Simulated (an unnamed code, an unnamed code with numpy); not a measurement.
## SiO2: Seebeck coefficient, 300 K against p-type doping, fitted and tested on a withheld row

System: SiO2, 3 Si and 6 O in the cell, space group P3_221. Cell as run: a = 4.950, b = 4.950, c = 5.442 Å, angles 90.0, 90.0, 120.0°, 9 atoms. From the study “Carriers in SiO2”.

Method: DFT PBEsol, scalar-relativistic, plane waves, PAW; PAW set soft_1 (unnamed code). Settings shared by all rows: cutoff 600 eV. Semilocal functionals usually give gaps that are too small, and light masses that are too light along with them.

Boltzmann transport in rigid bands with a constant relaxation time, without phonon drag. Mean of the diagonal.

The table, with one value held back:

```tsv
p-type doping (cm⁻³)	Seebeck coefficient, 300 K (μV/K)
1.000e17	1015.8
1.000e18	817.3
3.000e18	722.7
1.000e19	?
3.000e19	524.4
1.000e20	420.9
3.000e20	327.0
1.000e21	224.8
```

Fit the rows given and predict the Seebeck coefficient, 300 K at p-type doping = 1.000e19 cm⁻³.

**Law.** For a non-degenerate semiconductor the Seebeck coefficient moves by (k/e) ln 10 = 198 μV/K for each decade of carriers, a straight line in log10 n. Only rows with |S| over 200 μV/K (a picked bound, near the onset of degeneracy) and past any maximum of |S| are used. In symbols, S = c0 + c1 log10 n, with Seebeck coefficient, 300 K in μV/K.

**Fit.** Least squares on 7 rows: the means are 19.2044 for log10 n and 578.986 for the value; the sums about the means are Sxx = 12.39 and Sxy = -2451.78. So c1 = Sxy/Sxx = -197.883 and c0 = 578.986 − c1 × 19.2044 = 4379.22.

```tsv
p-type doping (cm⁻³)	log10 n	computed	fit	computed − fit
1.000e17	17	1015.8	1015.21	0.59
1.000e18	18	817.3	817.33	-0.03
3.000e18	18.477	722.7	722.94	-0.24
3.000e19	19.477	524.4	525.05	-0.65
1.000e20	20	420.9	421.56	-0.66
3.000e20	20.477	327.0	327.17	-0.17
1.000e21	21	224.8	223.68	1.12
```

The slope is -198 μV/K a decade, 100 % of the non-degenerate 198.

**Prediction.** At p-type doping = 1.000e19 cm⁻³, log10 n = 19, so the law predicts 619.44 μV/K. The computed value is 619.0 μV/K, 0.44 below the prediction (0.1 % of it). The row lies between fitted rows, so this is an interpolation. The miss is smaller than the rms residual of the fit, 0.60.

Measured cost of this study's runs, whether or not they are used above (unnamed code, PBEsol, SiO2, 9 atoms, k-mesh 6×6×4, cutoff 600 eV), all on 4 threads of Arm Neoverse V1, shared host:

| run | dense mesh | runs | wall time |
| --- | --- | --- | --- |
| SCF | – | 1 | 3.7 s |
| cell relaxation | – | 2 | 23 to 28 s each |
| SCF, dense-mesh levels and bands, from a saved state | 12×12×8 | 1 | 36 s |
| SCF and states at listed k-points, from a saved state | – | 3 | 7.5 to 35 s each |

Each time is that of one step. Some steps read the files of earlier runs, which need not all be listed here.

[Launcher and loader lines and one remark on files are left out of these logs.]

[Logs are printed without paths, hosts, clocks, repeated set-up lines and the standing remarks that a program may print on its own settings, such as how far it seeks lower states.]

[Hosts, paths, dates, database ids (printed as entryN), source tags and the programs' standing remarks are cut or masked in the printed files.]
